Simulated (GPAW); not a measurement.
## Al on a Ti site in TiS: the Al K absorption edge

Aim: near-edge spectra at the defect, next to it and farther off in Al on a Ti site in TiS.

Program: GPAW 26.7.0. Level of theory: X-ray absorption from dipole matrix elements to empty bands, plane-wave PAW PBE. Results are calculated unless marked as measured.

### Step 1. Starting point

The cell holds 16 atoms: 1 Al, 7 Ti and 8 S. Cell: a = 6.434 Å, b = 6.534 Å, c = 6.534 Å, α = 60.0°, β = 90.0°, γ = 90.0°. It derives from TiS. Al on a Ti site, neutral, in a 16-site supercell of TiS.

Coordinates:

```xyz
16
Lattice="0.0000 0.0000 -6.4341 -3.2672 -5.6589 0.0000 -6.5343 0.0000 0.0000" Properties=species:S:1:pos:R:3 pbc="T T T"
Al   -8.1872   -4.7371   -0.0126
Ti   -4.9008   -4.7158    0.0000
Ti   -8.1679   -4.7158   -3.2171
Ti   -6.5343   -1.8863    0.0000
Ti   -4.9008   -4.7158   -3.2171
Ti   -3.2672   -1.8863    0.0000
Ti   -6.5343   -1.8863   -3.2171
Ti   -3.2672   -1.8863   -3.2171
S    -3.2723   -5.6221   -4.8154
S    -3.2970   -0.0147   -4.8281
S    -0.0219   -0.0313   -1.5608
S    -8.1602   -2.8425   -4.8476
S    -3.2377   -0.0221   -1.6266
S    -4.9008   -2.8295   -4.8256
S    -1.6434   -2.8037   -1.5732
S    -4.9008   -2.8295   -1.6085
```

### Step 2. Relaxation

The cell was built by hand, so its atoms are relaxed first: near-edge features follow bond lengths closely.

Input file relax.py:

```python
import numpy as np
from ase import Atoms
from ase.parallel import parprint, paropen
from gpaw import GPAW, PW, FermiDirac, Mixer, MixerDif, setup_paths
from ase.optimize import BFGS

atoms = Atoms('AlTi7S8',
    cell=[[0, 0, -6.43412422],
     [-3.26717078, -5.65890579, 0],
     [-6.53434156, 0, 0]],
    scaled_positions=[[0.0019648, 0.8371017, 0.8344002],
     [0, 0.8333333, 0.3333333],
     [0.5, 0.8333333, 0.8333333],
     [0, 0.3333333, 0.8333333],
     [0.5, 0.8333333, 0.3333333],
     [0, 0.3333333, 0.3333333],
     [0.5, 0.3333333, 0.8333333],
     [0.5, 0.3333333, 0.3333333],
     [0.7484148, 0.9934926, 0.0040427],
     [0.750387, 0.0025903, 0.503263],
     [0.2425806, 0.0055242, 0.0005888],
     [0.7534246, 0.5023133, 0.9976627],
     [0.2528023, 0.0038999, 0.4935328],
     [0.75, 0.5, 0.5],
     [0.2445091, 0.4954571, 0.0037695],
     [0.25, 0.5, 0.5]],
    magmoms=[0.5, 0.0, 0.0, 0.0, 0.0, 0.0, 0.0, 0.0, 0.0, 0.0, 0.0, 0.0, 0.0, 0.0, 0.0, 0.0],
    pbc=True)
atoms.calc = GPAW(legacy_gpaw=True, mode=PW(400), xc='PBE', setups={},
    kpts={'size': (3, 3, 3), 'gamma': True}, occupations=FermiDirac(0.08),
    charge=0, mixer=MixerDif(0.05, 8, 50), maxiter=150,
    convergence={'density': 0.0001}, txt='relax.txt')
steps = []
opt = BFGS(atoms, logfile='-')
opt.attach(lambda: steps.append([atoms.get_potential_energy(), float(np.linalg.norm(atoms.get_forces(), axis=1).max())]))
done = opt.run(fmax=0.06, steps=35)
out = dict(done=bool(done), steps=steps, frac=atoms.get_scaled_positions().tolist())
import json
with paropen('out.json', 'w') as f:
    json.dump(out, f)
```

Run with:

```bash
$ OMP_NUM_THREADS=1 mpirun -n 4 gpaw python relax.py
```

Numbers of over 12 decimals in the logs are rounded to 6 here.

The program printed:

```text
Input parameters:
  convergence: {density: 0.0001}
  kpts: {gamma: True,
         size: (3, 3, 3)}
  maxiter: 150
  mixer: {backend: pulay,
          beta: 0.05,
          method: difference,
          nmaxold: 8,
          weight: 50}
  mode: {ecut: 400.0,
         name: pw}
  occupations: {fixmagmom: False,
                name: fermi-dirac,
                width: 0.08}
  xc: PBE

Initialize ...

[...]
2 Ti   -0.00320   -0.00850    0.00143
  3 Ti   -0.01946   -0.00528   -0.02076
[...]
14 S    -0.01267   -0.00147   -0.00443
 15 S     0.00396    0.00238    0.01825
Step     Time          Energy          fmax
BFGS:    0 23:09:35     -103.593753        1.031641
BFGS:    1 23:10:46     -103.640153        0.804081
BFGS:    2 23:12:11     -103.709457        0.148429
BFGS:    3 23:13:02     -103.711196        0.125035
BFGS:    4 23:14:12     -103.715358        0.056305
[key lines of the parts left out:]
Converged after 14 iterations.
Dipole moment: (-16.578533, -9.559800, -0.202146) |e|*Ang
Free energy:   -103.715358
Fermi level: 10.14761
```

Run time: 6.8 min. Hardware: 4 MPI ranks of Arm Neoverse V2, shared host; peak memory 0.51 GiB.

In 4 steps the energy fell by 123 meV (energies extrapolated to zero smearing) and the largest force to 0.056 eV/Å. Atom 11 (S; the text counts from 1, the script from 0) is among those that moved most, by 0.07 Å.

### Step 3. The field without a hole

The ground state comes first: it tells whether the system has a gap, which decides how the excited electron is treated.

Input file scf.py:

```python
import numpy as np
from ase import Atoms
from ase.parallel import parprint, paropen
from gpaw import GPAW, PW, FermiDirac, Mixer, MixerDif, setup_paths
from gpaw.test import gen
setup_paths.insert(0, '.')
gen('Al', name='nch1s', xcname='PBE', corehole=(1, 0, 0), write_xml=True)
from gpaw.mpi import world
world.barrier()

atoms = Atoms('AlTi7S8',
    cell=[[0, 0, -6.43412422],
     [-3.26717078, -5.65890579, 0],
     [-6.53434156, 0, 0]],
    scaled_positions=[[0.0014924, 0.8359321, 0.8332614],
     [0.9992866, 0.8324156, 0.3347561],
     [0.499452, 0.8334858, 0.8336979],
     [0.9990916, 0.3338968, 0.8322816],
     [0.4996369, 0.8361998, 0.3324933],
     [0.9995119, 0.334175, 0.334194],
     [0.4995219, 0.3321082, 0.8366129],
     [0.4999122, 0.332692, 0.3313364],
     [0.7454482, 0.9997943, 0.000735],
     [0.7461088, 0.000013, 0.5010048],
     [0.2528768, 0.0004832, 0.0005587],
     [0.7462756, 0.5009451, 0.9996939],
     [0.2536867, 0.0007816, 0.4995616],
     [0.7503577, 0.5001597, 0.5002917],
     [0.2527023, 0.5003546, 0.9998772],
     [0.2486723, 0.500273, 0.5002535]],
    magmoms=[0.5, 0.0, 0.0, 0.0, 0.0, 0.0, 0.0, 0.0, 0.0, 0.0, 0.0, 0.0, 0.0, 0.0, 0.0, 0.0],
    pbc=True)
atoms.calc = calc = GPAW(legacy_gpaw=True, mode=PW(400), xc='PBE', setups={0: 'nch1s'},
    kpts={'size': (2, 3, 3), 'gamma': True}, occupations=FermiDirac(0.05),
    charge=0, mixer=MixerDif(0.05, 8, 50), maxiter=150,
    convergence={'density': 0.0001}, txt='scf.txt')
energy = atoms.get_potential_energy() + calc.get_reference_energy()
ef = calc.get_fermi_level()
out = dict(energy=energy, fermi=ef, forces=atoms.get_forces().tolist(), magmoms=atoms.get_magnetic_moments().tolist())
parprint(f'all-electron energy {energy:.4f} eV, Fermi level {ef:.4f} eV')
ev = np.array([[calc.get_eigenvalues(k, s) for k in range(len(calc.get_ibz_k_points()))] for s in range(calc.get_number_of_spins())])
out['homo'], out['lumo'], out['counts'] = ev[ev < ef].max(), ev[ev > ef].min(), sorted(set((ev < ef).sum((0, 2)).tolist()))
out['filled'] = (ev[:, 0] < ef).sum(1).tolist()
import json
with paropen('out.json', 'w') as f:
    json.dump(out, f)
```

Run with:

```bash
$ OMP_NUM_THREADS=1 mpirun -n 4 gpaw python scf.py
```

The program printed:

```text
Input parameters:
  convergence: {density: 0.0001}
  kpts: {gamma: True,
         size: (2, 3, 3)}
  maxiter: 150
  mixer: {backend: pulay,
          beta: 0.05,
          method: difference,
          nmaxold: 8,
          weight: 50}
  mode: {ecut: 400.0,
         name: pw}
  occupations: {fixmagmom: False,
                name: fermi-dirac,
                width: 0.05}
  setups: {0: nch1s}
  xc: PBE

Initialize ...

[... PAW data sets ...]

Reference energy: -256032.482632  # eV

Spin-polarized calculation.
Initial magnetic moment: 0.500000

[... convergence settings ...]
Symmetries present (total): 1
  [... symmetry matrices ...]

18 k-points: 2 x 3 x 3 Monkhorst-Pack grid + [1/4,0.000000,0.000000]
10 k-points in the irreducible part of the Brillouin zone
       k-points in crystal coordinates                weights
   0:     0.00000000    0.00000000    0.00000000          1/18
   1:     0.00000000    0.00000000    0.33333333          2/18
   2:     0.00000000    0.33333333   -0.33333333          2/18
   3:     0.00000000    0.33333333    0.00000000          2/18
   4:     0.00000000    0.33333333    0.33333333          2/18
   5:     0.50000000    0.00000000    0.00000000          1/18
   6:     0.50000000    0.00000000    0.33333333          2/18
   7:     0.50000000    0.33333333   -0.33333333          2/18
   8:     0.50000000    0.33333333    0.00000000          2/18
   9:     0.50000000    0.33333333    0.33333333          2/18

Wave functions: Plane wave expansion
  Cutoff energy: 400.000 eV
  Number of coefficients (min, max): 4290, 4340
  Pulay-stress correction: 0.000000 eV/Ang^3 (de/decut=0.000000)
  Using FFTW library
  Wavefunction extrapolation:
    Improved wavefunction reuse through dual PAW basis

Occupation numbers: Fermi-Dirac:
  width: 0.0500  # eV

Eigensolver
   Davidson(niter=2)

Densities:
  Coarse grid: 30*32*32 grid
  Fine grid: 60*64*64 grid
  Total Charge: 0.000000

Density mixing:
  Method: difference
  Backend: pulay
  Linear mixing parameter: 0.05
  old densities: 8
  Width of damping distribution: 1.1
  Damping of long wavelength oscillations: 50

[... Hamiltonian set-up ...]
Number of atoms: 16
Number of atomic orbitals: 127
Number of bands in calculation: 86
Number of valence electrons: 135
Bands to converge: occupied

... initialized

Initializing position-dependent things.

Density initialized from atomic densities
Creating initial wave functions:
  86 bands from LCAO basis set

                       S       S
        Al       S
         S
              Ti      Ti
                       S
        Ti      Ti
                 S
              Ti   S  Ti

                Ti

Atomic positions and initial magnetic moments

Positions:
   0 Al    -8.175948   -4.730461   -0.009602    ( 0.0000,  0.0000,  0.5000)
   1 Ti    -4.907055   -4.710561   -6.429534    ( 0.0000,  0.0000,  0.0000)
   2 Ti    -8.170807   -4.716618   -3.213536    ( 0.0000,  0.0000,  0.0000)
   3 Ti    -6.529310   -1.889491   -6.428279    ( 0.0000,  0.0000,  0.0000)
   4 Ti    -4.904632   -4.731976   -3.214726    ( 0.0000,  0.0000,  0.0000)
   5 Ti    -3.275545   -1.891065   -6.430984    ( 0.0000,  0.0000,  0.0000)
   6 Ti    -6.551769   -1.879369   -3.213986    ( 0.0000,  0.0000,  0.0000)
[...]
13 S     -4.903184   -2.830357   -4.827895    ( 0.0000,  0.0000,  0.0000)
  14 S     -8.168283   -2.831460   -1.625918    ( 0.0000,  0.0000,  0.0000)
  15 S     -4.903305   -2.830998   -1.599988    ( 0.0000,  0.0000,  0.0000)

Unit cell:
           periodic     x           y           z      points  spacing
  1. axis:    yes    0.000000    0.000000   -6.434124    30     0.2145
  2. axis:    yes   -3.267171   -5.658906    0.000000    32     0.1768
  3. axis:    yes   -6.534342    0.000000    0.000000    32     0.1768

  Lengths:   6.434124   6.534342   6.534342
[...]
iter:  12  -103.606999c  -3.06  -3.14    +0.0004
iter:  13  -103.606455c  -4.31  -3.21    +0.0000
iter:  14  -103.606599c  -4.32  -3.37    +0.0001
iter:  15  -103.606361c  -4.78  -3.45    +0.0000
iter:  16  -103.606433c  -4.59  -3.74    +0.0000
iter:  17  -103.606357c  -5.89  -3.68    -0.0000
iter:  18  -103.606380c  -4.85  -3.88    -0.0000
iter:  19  -103.606345c  -5.61  -3.98    -0.0000
iter:  20  -103.606344c  -7.17  -4.25c   -0.0000
iter:  21  -103.606346c  -6.78  -4.37c   -0.0000
iter:  22  -103.606345c  -7.12  -4.62c   -0.0000
iter:  23  -103.606345c  -7.49c -4.78c   -0.0000

Converged after 23 iterations.

Dipole moment: (-16.595785, -9.569672, -0.201606) |e|*Ang

Total magnetic moment: (0.000000, 0.000000, -0.000010)
Local magnetic moments:
   0 Al ( 0.000000,  0.000000,  0.000003)
   1 Ti ( 0.000000,  0.000000, -0.000007)
   2 Ti ( 0.000000,  0.000000,  0.000043)
   3 Ti ( 0.000000,  0.000000, -0.000013)
   4 Ti ( 0.000000,  0.000000, -0.000008)
   5 Ti ( 0.000000,  0.000000, -0.000011)
   6 Ti ( 0.000000,  0.000000, -0.000009)
   7 Ti ( 0.000000,  0.000000, -0.000009)
   8 S  ( 0.000000,  0.000000, -0.000001)
   9 S  ( 0.000000,  0.000000, -0.000000)
  10 S  ( 0.000000,  0.000000, -0.000000)
  11 S  ( 0.000000,  0.000000, -0.000001)
  12 S  ( 0.000000,  0.000000, -0.000001)
  13 S  ( 0.000000,  0.000000,  0.000001)
  14 S  ( 0.000000,  0.000000, -0.000000)
  15 S  ( 0.000000,  0.000000,  0.000001)

Energy contributions relative to reference atoms: (reference = -256032.482632)

Kinetic:       +101.369835
Potential:      -92.540805
External:        +0.000000
XC:            -112.951512
Entropy (-ST):   -0.044304
Local:           +0.538289
SIC:             +0.000000
--------------------------
Free energy:   -103.628498
Extrapolated:  -103.606345

Spin contamination: 0.000073 electrons
Showing only first 2 kpts
                      Up                     Down
 Kpt  Band  Eigenvalues  Occupancy  Eigenvalues  Occupancy
  0    65      9.32601    1.00000      9.32600    1.00000
  0    66      9.33735    1.00000      9.33735    1.00000
  0    67     10.45646    0.00228     10.45646    0.00228
  0    68     10.45818    0.00221     10.45818    0.00221

  1    65      9.68393    0.99991      9.68392    0.99991
  1    66      9.76876    0.99954      9.76877    0.99954
  1    67     10.14787    0.52286     10.14787    0.52287
  1    68     10.69220    0.00002     10.69219    0.00002

Fermi level: 10.15245

No gap
No difference between direct/indirect transitions

Forces in eV/Ang:
  0 Al    0.01655    0.03126    0.04604
  1 Ti    0.02159    0.01842   -0.01391
  2 Ti   -0.00336   -0.00804    0.00243
  3 Ti    0.00210   -0.01890   -0.01989
  4 Ti   -0.00103   -0.02408    0.00329
  5 Ti   -0.00975   -0.01455    0.00212
  6 Ti   -0.01360   -0.00021   -0.00604
[...]
13 S    -0.00026    0.00015   -0.06172
 14 S    -0.01283   -0.01452   -0.01811
 15 S     0.00401    0.00201    0.06608
Scalar-relativistic atomic PBE calculation for Al (Aluminium, Z=13)
Core hole in 1s state (1s occupation: 2.0)
450 radial gridpoints.
|------------------------------------------------|
|------------------------------------------------|
[... the atom generator's iteration count ...]

Energy contributions:
-------------------------
Kinetic:     +243.092050
XC:           -18.430760
Potential:   -467.332630
-------------------------
Total:       -242.671339

state      eigenvalue         ekin         rmax
-----------------------------------------------
1s^2.0 :   -55.527259    79.629143        0.078
2s^2.0 :    -3.974690    10.786763        0.497
2p^6.0 :    -2.559317     9.907530        0.429
3s^2.0 :    -0.284901     1.088737        2.087
3p^1.0 :    -0.099662     0.637585        2.639
-----------------------------------------------
(units: Bohr and Hartree)

Generating PAW setup
Kinetic energy of the core from tauc = 240.725374
Cutoffs:
rc(s)=2.050
rc(p)=2.050
rc(d)=2.050
rc(vbar)=1.845
rc(comp)=2.050
rc(nct)=2.050

Kinetic energy of the core states: 240.276991
Charge: 0.0
Core electrons: 10.0
Valence electrons: 3.0
Pseudo-core charge: 0.382292
Shape function alpha=2.380
Pseudo-electron charge 3.476789
state    eigenvalue         norm
--------------------------------
3s(2) :    -0.284901     1.047805
*s    :     0.715099
3p(1) :    -0.099662     0.998886
*p    :     0.900338
*d    :     0.000000
--------------------------------

Diagonalizing with gridspacing h=0.050

state   all-electron     PAW
-------------------------------
3s:      -0.284901    -0.284982
3p:      -0.099662    -0.099717
*d:                    0.026616
*f:                    0.063447
-------------------------------
all-electron energy -256136.0890 eV, Fermi level 10.1524 eV
```

Wall time 88 s (4 MPI ranks); peak memory 0.36 GiB; 5.8 min of CPU time.

The mesh shows no gap, so the system is treated as a metal and the core electron is put at the Fermi level (neutral cell).

### Step 4. Reference energy of the cell

The photon energy needs a difference of total energies, so the cell and mesh of the coming hole run are first run without a hole.

scf.py: that of step 3 with these lines changed.

```diff
@@ -33,3 +33,3 @@
 atoms.calc = calc = GPAW(legacy_gpaw=True, mode=PW(400), xc='PBE', setups={0: 'nch1s'},
-    kpts={'size': (2, 3, 3), 'gamma': True}, occupations=FermiDirac(0.05),
+    kpts={'size': (2, 3, 3), 'gamma': True}, occupations=FermiDirac(0.1),
     charge=0, mixer=MixerDif(0.05, 8, 50), maxiter=150,
```

The program printed:

```text
Input parameters:
  convergence: {density: 0.0001}
  kpts: {gamma: True,
         size: (2, 3, 3)}
  maxiter: 150
  mixer: {backend: pulay,
          beta: 0.05,
          method: difference,
          nmaxold: 8,
          weight: 50}
  mode: {ecut: 400.0,
         name: pw}
  occupations: {fixmagmom: False,
                name: fermi-dirac,
                width: 0.1}
  setups: {0: nch1s}
  xc: PBE

Initialize ...

[...]
3s(2) :    -0.284901     1.047805
*s    :     0.715099
3p(1) :    -0.099662     0.998886
*p    :     0.900338
*d    :     0.000000
--------------------------------

Diagonalizing with gridspacing h=0.050

state   all-electron     PAW
-------------------------------
3s:      -0.284901    -0.284982
3p:      -0.099662    -0.099717
*d:                    0.026616
*f:                    0.063447
-------------------------------
all-electron energy -256136.0900 eV, Fermi level 10.2009 eV
[key lines of the parts left out:]
Converged after 25 iterations.
Dipole moment: (-16.587701, -9.565025, -0.201722) |e|*Ang
Free energy:   -103.688092
Fermi level: 10.20095
```

Run time: 94 s. Hardware: 4 MPI ranks; peak memory 0.36 GiB; 6.3 min of CPU time.

Reference energy: -256136.090 eV with the cores included.

(Part 1 of 3 ends here.)

[Banner, clock and machine lines of the logs are left out without a mark of their own.]

[Logs are printed without paths, hosts, clocks, repeated set-up lines and the standing remarks that a program may print on its own settings, such as how far it seeks lower states.]

[Hosts, paths, dates, database ids (printed as entryN), source tags and the programs' standing remarks are cut or masked in the printed files.]

[Lists of maxima count a maximum above −3 eV only where it reaches 4 % of the highest in the window and stands out from its surroundings by 2 % of it (1.5 % where it reaches 55 %); shoulders and weaker maxima are passed over, and of the rest the first, up to two pre-edge ones and the few strongest are named.]
